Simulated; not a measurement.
## O_i (4-fold void) (−1) in a 80-atom cell of LiTaO3 (R3c)

How does the lattice of LiTaO3 (R3c) respond to O_i (4-fold void) at charge −1, and which states lie at the filling edge? The model is a cell of 80 host atoms with 1 O put in.

Main program and level: unnamed code; plane-wave PAW DFT, PBEsol; relaxation and single points of a defect supercell at fixed charge in a uniform background.

## Step 1: Set-up

The cell holds 81 atoms: 16 Li, 16 Ta and 49 O. Cell: a = 10.934 Å, b = 10.934 Å, c = 10.934 Å, α = 56.1°, β = 56.1°, γ = 56.1°. It derives from LiTaO3 (space group R3c). Nearest the centre at fractional (0.372, 0.286, 0.319): O81 at 0.00 Å, Li2 at 1.86 Å, O10 at 1.87 Å, O5 at 1.87 Å, O48 at 1.89 Å, Ta4 at 2.14 Å, O9 at 2.39 Å, O27 at 2.45 Å. The cell carries charge −1.

Known beforehand: the electronic dielectric constant, (5.06, 5.06, 5.17), and the static one, (42.66, 42.66, 37.55), from a response run on this crystal (DFPT, PBEsol) at that run's own cell.

The cell's shortest repeat is 10.3 Å.

The total moment is held at 1 μB.

## Step 2: Relaxing the atoms, PBEsol

Each atom starts 0.05 Å or so off its site in a random direction. Forces are taken at one point at (¼, ¼, ¼). The cell holds 1 electron more than the neutral one, with a uniform background that keeps it neutral on the whole. The electron count is odd, so at least one spin is unpaired; this run locks the moment at 1 μB.

File qm1_M1.relax/input.yaml:

```yaml
crystal:
  lattice:
    - [5.13920616, 2.96712202, 9.18299694]
    - [-5.13920616, 2.96712202, 9.18299694]
    - [0.0, -5.93424415, 9.18299691]
  atoms:
    - { symbol: Li, position: [0.14120164, 0.14120164, 0.14120164] }
    - { symbol: Li, position: [0.39120164, 0.39120164, 0.39120164] }
    - { symbol: Ta, position: [0.49959563, 0.49959563, 0.49959563] }
    - { symbol: Ta, position: [0.24959563, 0.24959563, 0.24959563] }
    - { symbol: O, position: [0.43227095, 0.30853345, 0.11249782] }
    - { symbol: O, position: [0.18227095, 0.36249782, 0.05853345] }
    - { symbol: O, position: [0.36249782, 0.05853345, 0.18227095] }
    - { symbol: O, position: [0.05853345, 0.18227095, 0.36249782] }
    - { symbol: O, position: [0.11249782, 0.43227095, 0.30853345] }
    - { symbol: O, position: [0.30853345, 0.11249782, 0.43227095] }
    - { symbol: Li, position: [0.14120164, 0.14120164, 0.64120164] }
    - { symbol: Li, position: [0.39120164, 0.39120164, 0.89120164] }
    - { symbol: Ta, position: [0.49959563, 0.49959563, 0.99959563] }
    - { symbol: Ta, position: [0.24959563, 0.24959563, 0.74959563] }
    - { symbol: O, position: [0.43227095, 0.30853345, 0.61249782] }
    - { symbol: O, position: [0.18227095, 0.36249782, 0.55853345] }
    - { symbol: O, position: [0.36249782, 0.05853345, 0.68227095] }
    - { symbol: O, position: [0.05853345, 0.18227095, 0.86249782] }
    - { symbol: O, position: [0.11249782, 0.43227095, 0.80853345] }
    - { symbol: O, position: [0.30853345, 0.11249782, 0.93227095] }
    - { symbol: Li, position: [0.14120164, 0.64120164, 0.14120164] }
    - { symbol: Li, position: [0.39120164, 0.89120164, 0.39120164] }
    - { symbol: Ta, position: [0.49959563, 0.99959563, 0.49959563] }
    - { symbol: Ta, position: [0.24959563, 0.74959563, 0.24959563] }
    - { symbol: O, position: [0.43227095, 0.80853345, 0.11249782] }
    - { symbol: O, position: [0.18227095, 0.86249782, 0.05853345] }
    - { symbol: O, position: [0.36249782, 0.55853345, 0.18227095] }
    - { symbol: O, position: [0.05853345, 0.68227095, 0.36249782] }
    - { symbol: O, position: [0.11249782, 0.93227095, 0.30853345] }
    - { symbol: O, position: [0.30853345, 0.61249782, 0.43227095] }
    - { symbol: Li, position: [0.14120164, 0.64120164, 0.64120164] }
    - { symbol: Li, position: [0.39120164, 0.89120164, 0.89120164] }
    - { symbol: Ta, position: [0.49959563, 0.99959563, 0.99959563] }
    - { symbol: Ta, position: [0.24959563, 0.74959563, 0.74959563] }
    - { symbol: O, position: [0.43227095, 0.80853345, 0.61249782] }
    - { symbol: O, position: [0.18227095, 0.86249782, 0.55853345] }
    - { symbol: O, position: [0.36249782, 0.55853345, 0.68227095] }
    - { symbol: O, position: [0.05853345, 0.68227095, 0.86249782] }
    - { symbol: O, position: [0.11249782, 0.93227095, 0.80853345] }
    - { symbol: O, position: [0.30853345, 0.61249782, 0.93227095] }
    - { symbol: Li, position: [0.64120164, 0.14120164, 0.14120164] }
    - { symbol: Li, position: [0.89120164, 0.39120164, 0.39120164] }
    - { symbol: Ta, position: [0.99959563, 0.49959563, 0.49959563] }
    - { symbol: Ta, position: [0.74959563, 0.24959563, 0.24959563] }
    - { symbol: O, position: [0.93227095, 0.30853345, 0.11249782] }
    - { symbol: O, position: [0.68227095, 0.36249782, 0.05853345] }
    - { symbol: O, position: [0.86249782, 0.05853345, 0.18227095] }
    - { symbol: O, position: [0.55853345, 0.18227095, 0.36249782] }
    - { symbol: O, position: [0.61249782, 0.43227095, 0.30853345] }
    - { symbol: O, position: [0.80853345, 0.11249782, 0.43227095] }
    - { symbol: Li, position: [0.64120164, 0.14120164, 0.64120164] }
    - { symbol: Li, position: [0.89120164, 0.39120164, 0.89120164] }
    - { symbol: Ta, position: [0.99959563, 0.49959563, 0.99959563] }
    - { symbol: Ta, position: [0.74959563, 0.24959563, 0.74959563] }
    - { symbol: O, position: [0.93227095, 0.30853345, 0.61249782] }
    - { symbol: O, position: [0.68227095, 0.36249782, 0.55853345] }
    - { symbol: O, position: [0.86249782, 0.05853345, 0.68227095] }
    - { symbol: O, position: [0.55853345, 0.18227095, 0.86249782] }
    - { symbol: O, position: [0.61249782, 0.43227095, 0.80853345] }
    - { symbol: O, position: [0.80853345, 0.11249782, 0.93227095] }
    - { symbol: Li, position: [0.64120164, 0.64120164, 0.14120164] }
    - { symbol: Li, position: [0.89120164, 0.89120164, 0.39120164] }
    - { symbol: Ta, position: [0.99959563, 0.99959563, 0.49959563] }
    - { symbol: Ta, position: [0.74959563, 0.74959563, 0.24959563] }
    - { symbol: O, position: [0.93227095, 0.80853345, 0.11249782] }
    - { symbol: O, position: [0.68227095, 0.86249782, 0.05853345] }
    - { symbol: O, position: [0.86249782, 0.55853345, 0.18227095] }
    - { symbol: O, position: [0.55853345, 0.68227095, 0.36249782] }
    - { symbol: O, position: [0.61249782, 0.93227095, 0.30853345] }
    - { symbol: O, position: [0.80853345, 0.61249782, 0.43227095] }
    - { symbol: Li, position: [0.64120164, 0.64120164, 0.64120164] }
    - { symbol: Li, position: [0.89120164, 0.89120164, 0.89120164] }
    - { symbol: Ta, position: [0.99959563, 0.99959563, 0.99959563] }
    - { symbol: Ta, position: [0.74959563, 0.74959563, 0.74959563] }
    - { symbol: O, position: [0.93227095, 0.80853345, 0.61249782] }
    - { symbol: O, position: [0.68227095, 0.86249782, 0.55853345] }
    - { symbol: O, position: [0.86249782, 0.55853345, 0.68227095] }
    - { symbol: O, position: [0.55853345, 0.68227095, 0.86249782] }
    - { symbol: O, position: [0.61249782, 0.93227095, 0.80853345] }
    - { symbol: O, position: [0.80853345, 0.61249782, 0.93227095] }
    - { symbol: O, position: [0.37181, 0.285581, 0.319469] }
  host:
    repeats: [2, 2, 2]
    atoms:
      - { symbol: Li, position: [0.28240328, 0.28240328, 0.28240328] }
      - { symbol: Li, position: [0.78240328, 0.78240328, 0.78240328] }
      # ... 8 more atoms of the perfect host
total_charge: -1
basis:
  ecutwfc: 420
  xc_grid: 2
hamiltonian:
  xc: pbesol
kpoints:
  mp_grid: { grid: [1, 1, 1], shift: [0.25, 0.25, 0.25] }
magnetization:
  spin_polarized: true
  initial_magnetization: 1
  spin_locking: { lock_magnetization: hard }
scf:
  occupations: { method: fixed }
  max_iter: 60
output:
  forces: true
  charged_corrections:
    epsilon: [5.06, 5.06, 5.17]
    static_epsilon: [42.66, 42.66, 37.55]
    defect_position: [0.37181, 0.285581, 0.319469]
relax:
  f_tol: 0.02
  max_steps: 80
  random_displacement: { amplitude: 0.05, seed: 9948 }
checkpoint:
  write: "../qm1_M1.relax.run"
  compress: false
  write_wavefunctions: true
  write_every: 100000
```

The run is started by

```bash
$ dft run input.yaml --threads 4 --pin off --max-ram 14131MiB --backend cpu --events-out ev --progress --plain --runs-dir out
```

Numbers of over 12 decimals in the logs are rounded to 6 here.

The program printed:

```text
[... repeated set-up lines and file paths are left out, and long positions are rounded to six places ...]
Engine: dft, aarch64-unknown-linux-gnu
Pseudopotentials: kind: paw
Pseudopotential: Li, paw, valence charge 3, recommended cutoff 420 eV (normal), Li.paw
Pseudopotential: Ta, paw, valence charge 13, recommended cutoff 420 eV (normal), Ta.paw
Pseudopotential: O, paw, valence charge 6, recommended cutoff 420 eV (normal), O.paw
Functional definition: PBEsol
  exchange = pbesol_x
  correlation = pbesol_c
Crystal: 81 atoms, lattice volume = 840.170 Å³
Basis set: ecut = 420 eV, 16399 PW (Γ), exchange–correlation on 150×150×150 points (8 copies of the dense FFT grid, shifted against one another)
Bands: 357, of which v1, the nominal top of the filled ones, is band 276 counted from 1 (275 counted from 0)
Symmetry: 1 space group operations
k-points: 1
Non-local potential: Li, projectors of the file, l = 0: 3, l = 1: 2, l = 2: 1
Non-local potential: Ta, projectors of the file, l = 0: 3, l = 1: 2, l = 2: 2, l = 3: 1
Non-local potential: O, projectors of the file, l = 0: 2, l = 1: 2, l = 2: 1
PAW form: soft (Blöchl's): semilocal exchange-correlation on the pseudo side does not see the compensation charge
PAW frozen core: Ta, regenerated for the run's functional, and the local potential with it (the file was generated under x = pbe(κ = 0.804, μ = 0.219515), c = pbe(β = 0.066725))
PAW frozen core: O, regenerated for the run's functional, and the local potential with it (the file was generated under x = pbe(κ = 0.804, μ = 0.219515), c = pbe(β = 0.066725))
PAW one-centre angular grid: Li, 110 points (default); XC on 64 Gauss nodes
PAW one-centre angular grid: Ta, 590 points (default); XC on 64 Gauss nodes
PAW one-centre angular grid: O, 110 points (default); XC on 64 Gauss nodes
Initial density: superposition of atomic densities (chi_scale 0.1, normalization cell, long waves kept (reshape's long-wave potential 0.22 eV rms))
Starting moments: Σ|m| = 1 μB on 81 of 81 sites
Initial wavefunctions: pseudopotential atomic-orbital guess
Functional: x = pbesol(κ = 0.804, μ = 0.123457), c = pbesol(β = 0.046)
SCF iter   1: F=—  HF=-187716.645843 eV  |F-HF|=—  |Δ(HF+E_count)|=         —  Δρ=3.62e-2 (↑3.50e-2 ↓3.62e-2)  dr2=4.91e1  dr2_m=4.62e-2  M=1.000 μB ∫|m|=1.019 μB  β_m=0.30  ethr=3.10e-3  ⟨swp⟩=4.0  Hψ=2152  notcnv=0  defer=154
preconditioner: auto → Resta (q_TF=auto, 2.543 Å⁻¹)  ε∞=4.9  [insulator: Δε(μ)=0.025 eV  Ē_g=12.778 eV  n_scr=234 (ndim 8)  ℏωp=25.3 eV  f_vac=0.000  ε∞_Penn≈4.9]
spin=Collinear: Resta preconditioning applied to the charge; magnetization (m = ρ↑ − ρ↓) channel mixes plain (no charge-response kernel on spin).
SCF iter   2: F=—  HF=-187713.483546 eV  |F-HF|=—  |Δ(HF+E_count)|=    3.16e0  Δρ=2.85e-2 (↑2.85e-2 ↓2.36e-2)  dr2=1.49e1  dr2_m=6.30e-1  M=1.000 μB ∫|m|=1.046 μB  β_m=0.34  ethr=3.10e-3  ⟨swp⟩=3.5  Hψ=1143  notcnv=0  defer=152
SCF iter   3: F=—  HF=-187711.802791 eV  |F-HF|=—  |Δ(HF+E_count)|=    1.68e0  Δρ=1.69e-2 (↑1.67e-2 ↓1.69e-2)  dr2=4.92e0  dr2_m=3.69e-1  M=1.000 μB ∫|m|=1.055 μB  β_m=0.54  ethr=2.71e-3  ⟨swp⟩=2.5  Hψ=1042  notcnv=0  defer=153
SCF iter   4: F=—  HF=-187711.785746 eV  |F-HF|=—  |Δ(HF+E_count)|=   1.70e-2  Δρ=8.91e-3 (↑8.77e-3 ↓8.91e-3)  dr2=2.30e0  dr2_m=4.54e-2  M=1.000 μB ∫|m|=1.121 μB  β_m=0.52  ethr=8.93e-4  ⟨swp⟩=2.0  Hψ=1040  notcnv=0  defer=154
SCF iter   5: F=—  HF=-187711.571337 eV  |F-HF|=—  |Δ(HF+E_count)|=   2.14e-1  Δρ=5.48e-3 (↑3.39e-3 ↓5.48e-3)  dr2=1.09e0  dr2_m=2.24e-2  M=1.000 μB ∫|m|=1.402 μB  β_m=0.63  ethr=4.17e-4  ⟨swp⟩=2.5  Hψ=1236  notcnv=0  defer=157
SCF iter   6: F=—  HF=-187711.499893 eV  |F-HF|=—  |Δ(HF+E_count)|=   7.14e-2  Δρ=2.57e-3 (↑2.57e-3 ↓9.43e-4)  dr2=1.43e-1  dr2_m=9.88e-3  M=1.000 μB ∫|m|=1.310 μB  β_m=0.66  ethr=1.98e-4  ⟨swp⟩=2.5  Hψ=658  notcnv=0  defer=159
SCF iter   7: F=—  HF=-187711.496091 eV  |F-HF|=—  |Δ(HF+E_count)|=   3.80e-3  Δρ=1.48e-3 (↑1.48e-3 ↓5.50e-4)  dr2=3.67e-2  dr2_m=4.39e-3  M=1.000 μB ∫|m|=1.267 μB  β_m=0.83  ethr=2.59e-5  ⟨swp⟩=2.5  Hψ=949  notcnv=0  defer=159
SCF iter   8: F=—  HF=-187711.500232 eV  |F-HF|=—  |Δ(HF+E_count)|=   4.14e-3  Δρ=7.97e-4 (↑7.97e-4 ↓7.52e-4)  dr2=1.68e-2  dr2_m=5.23e-4  M=1.000 μB ∫|m|=1.227 μB  β_m=0.70  ethr=6.66e-6  ⟨swp⟩=3.0  Hψ=960  notcnv=0  defer=159
SCF iter   9: F=—  HF=-187711.497919 eV  |F-HF|=—  |Δ(HF+E_count)|=   2.31e-3  Δρ=1.48e-4 (↑1.27e-4 ↓1.48e-4)  dr2=3.16e-4  dr2_m=7.28e-5  M=1.000 μB ∫|m|=1.210 μB  β_m=0.78  ethr=3.04e-6  ⟨swp⟩=2.5  Hψ=958  notcnv=0  defer=159
SCF iter  10: F=—  HF=-187711.498119 eV  |F-HF|=—  |Δ(HF+E_count)|=   2.00e-4  Δρ=8.69e-5 (↑7.55e-5 ↓8.69e-5)  dr2=1.79e-4  dr2_m=7.99e-6  M=1.000 μB ∫|m|=1.205 μB  β_m=0.70  ethr=5.73e-8  ⟨swp⟩=2.5  Hψ=1106  notcnv=0  defer=159
SCF iter  11: F=—  HF=-187711.498104 eV  |F-HF|=—  |Δ(HF+E_count)|=   1.50e-5  Δρ=2.51e-5 (↑2.32e-5 ↓2.51e-5)  dr2=1.58e-5  dr2_m=1.11e-6  M=1.000 μB ∫|m|=1.204 μB  β_m=0.69  ethr=3.25e-8  ⟨swp⟩=2.0  Hψ=951  notcnv=0  defer=159
SCF iter  12: F=-187711.498106 eV  HF=-187711.498106 eV  |F-HF|=2.12e-7  |Δ(HF+E_count)|=   1.89e-6  Δρ=7.37e-6 (↑6.91e-6 ↓7.37e-6)  dr2=1.49e-6  dr2_m=9.07e-8  M=1.000 μB ∫|m|=1.203 μB  ethr=1.81e-9  ⟨swp⟩=3.5  Hψ=1667  notcnv=0
[...]
relax step   8: F+E_penalty+E_count = -187716.97470821 eV  Δ(F+E_penalty+E_count) = +2.217e-1 eV  max|allowed force component| = 7.033e-1 eV/Å  Δτ_max = 0.2000 Å  (7 SCF iters, dr2 threshold 5.82e-5 eV, rejected (line search))
relax step   9: F+E_penalty+E_count = -187717.26063934 eV  Δ(F+E_penalty+E_count) = -6.425e-2 eV  max|allowed force component| = 1.158e-1 eV/Å  Δτ_max = 0.0804 Å  (10 SCF iters, accepted)
relax step  10: F+E_penalty+E_count = -187717.25004455 eV  Δ(F+E_penalty+E_count) = +1.059e-2 eV  max|allowed force component| = 2.269e-1 eV/Å  Δτ_max = 0.0847 Å  (8 SCF iters, dr2 threshold 8.38e-7 eV, rejected (line search))
relax step  11: F+E_penalty+E_count = -187717.26744385 eV  Δ(F+E_penalty+E_count) = -6.805e-3 eV  max|allowed force component| = 5.729e-2 eV/Å  Δτ_max = 0.0262 Å  (9 SCF iters, accepted)
relax step  12: F+E_penalty+E_count = -187717.26121032 eV  Δ(F+E_penalty+E_count) = +6.234e-3 eV  max|allowed force component| = 2.091e-1 eV/Å  Δτ_max = 0.0480 Å  (10 SCF iters, rejected (line search))
relax step  13: F+E_penalty+E_count = -187717.26927676 eV  Δ(F+E_penalty+E_count) = -1.833e-3 eV  max|allowed force component| = 2.355e-2 eV/Å  Δτ_max = 0.0174 Å  (9 SCF iters, accepted)
[...]
relax step  14: F+E_penalty+E_count = -187717.26944416 eV  Δ(F+E_penalty+E_count) = -1.674e-4 eV  max|allowed force component| = 1.339e-2 eV/Å  Δτ_max = 0.0034 Å  (6 SCF iters, accepted)
NSCF: frozen V_eff on 1 k-points
the band table was solved once a step of the walk had ended and its energy, with any forces and stress, was formed, with the checks that follow a solve (3078 applications of the Hamiltonian). They found nothing against the state; [...]
SCF converged after 6 iterations
Stability checked in part: among states of this total moment the steps that led to this state did not find it unstable. No probe was made; neither looks for a lower state of another moment (fixed_total_moment; see scf.lower_state_search)
Magnetization: 1.0000 μB (276.0000 up, 275.0000 down)
Absolute magnetization: 1.1088 μB (∫|ρ↑−ρ↓|, with the PAW one-centre terms)
Spin contamination: 0.0041 ħ² per cell (⟨S²⟩ above its minimum at these occupations)
Per-site moments (μB) at R_I (Å): [(2.0943522156909364e-5, 0.832577), (0.00158191, 0.831341), (-2.296092799021781e-5, 0.786068), [... 78 left out ...]
Free energy (F): -187717.269444 eV
Harris-Foulkes:  -187717.269444 eV  (|F-HF|=7.39e-9)
Internal energy: -187717.269444 eV  (E = F + TS)
E sigma→0 (E₀):  -187717.269444 eV
Fermi energy:    8.635415 (↑ 8.635415, ↓ 8.234381) eV
--- Per-component energies (eV) ---
  E_band       = -4639.066401
  E_kinetic    = 14771.820034
  E_local      = -31882.958483  (includes V_loc(G=0)·N_el)
  E_nonlocal   = 2115.021992
  E_hartree    = 11109.639890
  E_xc         = -7217.851559
  E_vxc        = -8070.227399  (∫ρ·V_xc dr)
  E_paw        = -140150.762428  (= ΣΔE_a)
  E_vpaw       = -3792.125540  (= ΣTr[D̂ρ^β])
  E_aug_tail   = 0.123358  (compensation charges beyond the density's cutoff)
  E_ewald      = -36467.449700
  E_core_change = 5.147451  (= ΣΔE_core)
  E_smearing   = -0.000000  (= −TS)
  E_closure    = -0.000000  (closes the sum)
  E_deformation_potential = -18.281048  (in the stress; not in F)
  Σ components = -187717.269444   (vs F -187717.269444, Δ=0.00e0)
--- Forces (eV/Å), atoms counted from 1 ---
  atom   1  Li    -0.00091258     0.00066659    -0.00113411
  atom   2  Li     0.00219580     0.00019792     0.00650267
  [... 1 atom left out ...]
  atom   4  Ta     0.00243038     0.00621547     0.00695834
  atom   5  O     -0.00149999    -0.00044286    -0.00157642
  [... 3 atoms left out ...]
  atom   9  O     -0.00160354    -0.00019813    -0.00077232
  atom  10  O     -0.00087418     0.00045619     0.00554221
  [... 5 atoms left out ...]
  atom  16  O     -0.00141353    -0.00195119     0.00000013
  [... 10 atoms left out ...]
  atom  27  O      0.00197277    -0.00049420    -0.00260703
  [... 13 atoms left out ...]
  atom  41  Li    -0.00141584    -0.00070816    -0.00224362
  [... 6 atoms left out ...]
  atom  48  O      0.00061328     0.01070672     0.00138893
  [... 32 atoms left out ...]
  atom  81  O     -0.00088983    -0.00698096    -0.01338895
  max |Σ_I F_I| component: 6.77e-5 eV/Å
--- Charged-cell corrections in eV (Makov–Payne, q = -1.000 e, ε = [42.660, 42.660, 37.550]) ---
  F (periodic)     = -187717.269444  (uncorrected; the corrections below are reported, never added to it)
  E_corr1          = +0.053693  (monopole, q²α_M/2ε̄L, of the cell on which ε is isotropic)
  F Makov-Payne    = -187717.215751  (F + E_corr1; no measured alignment; for a localised charge, not one spread in a band: unchecked)
  no potential alignment in this run, which stands beside a crystal: run the host's input off dft write-host-input, and read the two finished runs by dft place-levels (neither reads a slab, a wire or a sheet, whose cell leaves a vacuum)
--- Band table (eV) ---
  k-point 0 ↑: bands = ["-59.1515", "-59.1416", "-59.1226", "-59.1029", [... 349 left out ...] "18.1759", "18.1995", "18.2494", "18.2973"]
  k-point 0 ↓: bands = ["-59.1515", "-59.1417", "-59.1226", "-59.1029", [... 349 left out ...] "18.1828", "18.2057", "18.2570", "18.3022"]
--- Relaxed structure (14 steps of the walk, 11 accepted, 0 SCFs on fresh bases) ---
  F+E_penalty+E_count = -187717.26944416 eV   max|allowed force component| = 1.339e-2 eV/Å
  atoms:
    - { symbol: Li, position: [0.142581, 0.147335, 0.144386] }
    - { symbol: Li, position: [0.388774, 0.383307, 0.391678] }
    [... 1 atom left out ...]
    - { symbol: Ta, position: [0.259582, 0.245375, 0.257267] }
    - { symbol: O, position: [0.436590, 0.315151, 0.081829] }
    [... 3 atoms left out ...]
    - { symbol: O, position: [0.109276, 0.432672, 0.308540] }
    - { symbol: O, position: [0.272500, 0.072595, 0.470235] }
    [... 5 atoms left out ...]
    - { symbol: O, position: [0.176019, 0.370337, 0.563024] }
    [... 10 atoms left out ...]
    - { symbol: O, position: [0.361935, 0.556761, 0.182134] }
    [... 13 atoms left out ...]
    - { symbol: Li, position: [0.639333, 0.147942, 0.131891] }
    [... 6 atoms left out ...]
    - { symbol: O, position: [0.598270, 0.153547, 0.388946] }
    [... 32 atoms left out ...]
    - { symbol: O, position: [0.381346, 0.224179, 0.358453] }
```

The job ended after 8.3 min (4 threads of Arm Neoverse V1, shared host; peak memory 3.5 GiB; 32 min of CPU time).

The steps of the relaxation:

| step | energy less that of the first step (eV) | largest force component (eV/Å) |
| --- | --- | --- |
| 1 | 0.0000 | 5.6270 |
| 2 | -4.1676 | 2.1247 |
| 3 | -5.0715 | 0.8183 |
| 4 | -5.3527 | 0.9485 |
| 5 | -5.5881 | 0.8856 |
| 6 | -5.6658 | 0.9421 |
| 7 | -5.6983 | 0.4768 |
| 8 | -5.4766 | 0.7033 |
| 9 | -5.7625 | 0.1158 |
| 10 | -5.7519 | 0.2269 |
| 11 | -5.7693 | 0.0573 |
| 12 | -5.7631 | 0.2091 |
| 13 | -5.7712 | 0.0236 |
| 14 | -5.7713 | 0.0134 |

Relaxation steps 8, 10, 12 were tried and not accepted.

The atoms that moved most (Å, from the sites as typed, ahead of the random displacement, the mean shift of all atoms taken out):

| atom | dx | dy | dz | length |
| --- | --- | --- | --- | --- |
| O10 | 0.014 | -0.452 | -0.353 | 0.573 |
| O81 | 0.359 | -0.387 | -0.122 | 0.541 |
| O48 | 0.346 | -0.126 | 0.340 | 0.501 |
| O5 | -0.018 | 0.213 | -0.185 | 0.283 |
| O50 | 0.027 | 0.108 | 0.168 | 0.202 |
| Ta4 | 0.067 | -0.030 | 0.119 | 0.140 |
| Ta23 | -0.112 | 0.005 | -0.082 | 0.139 |
| Li11 | -0.055 | -0.104 | -0.001 | 0.117 |

The largest force component ends at 0.0134 eV/Å, within the tolerance of 0.02 eV/Å. The energy fell by 5.77 eV, counted from the randomly displaced start.

Neighbours of O81 at the end:

| atom | distance (Å) |
| --- | --- |
| O10 | 1.993 |
| Li2 | 2.015 |
| Ta4 | 2.016 |
| Ta23 | 2.028 |
| O48 | 2.210 |
| O5 | 2.403 |
| Li41 | 2.582 |
| O16 | 2.641 |
| O9 | 2.683 |

(Continued in part 2 of 2.)

[Logs are printed without paths, hosts, clocks, repeated set-up lines and the standing remarks that a program may print on its own settings, such as how far it seeks lower states.]

[Hosts, paths, dates, database ids (printed as entryN), source tags and the programs' standing remarks are cut or masked in the printed files.]

[A defect's name tells the site on which it was built; relaxed atoms can leave that site.]

[For some hosts the program warned that the k-mesh of the response run may be too coarse for force constants and the static dielectric constant; such warnings are not shown here.]
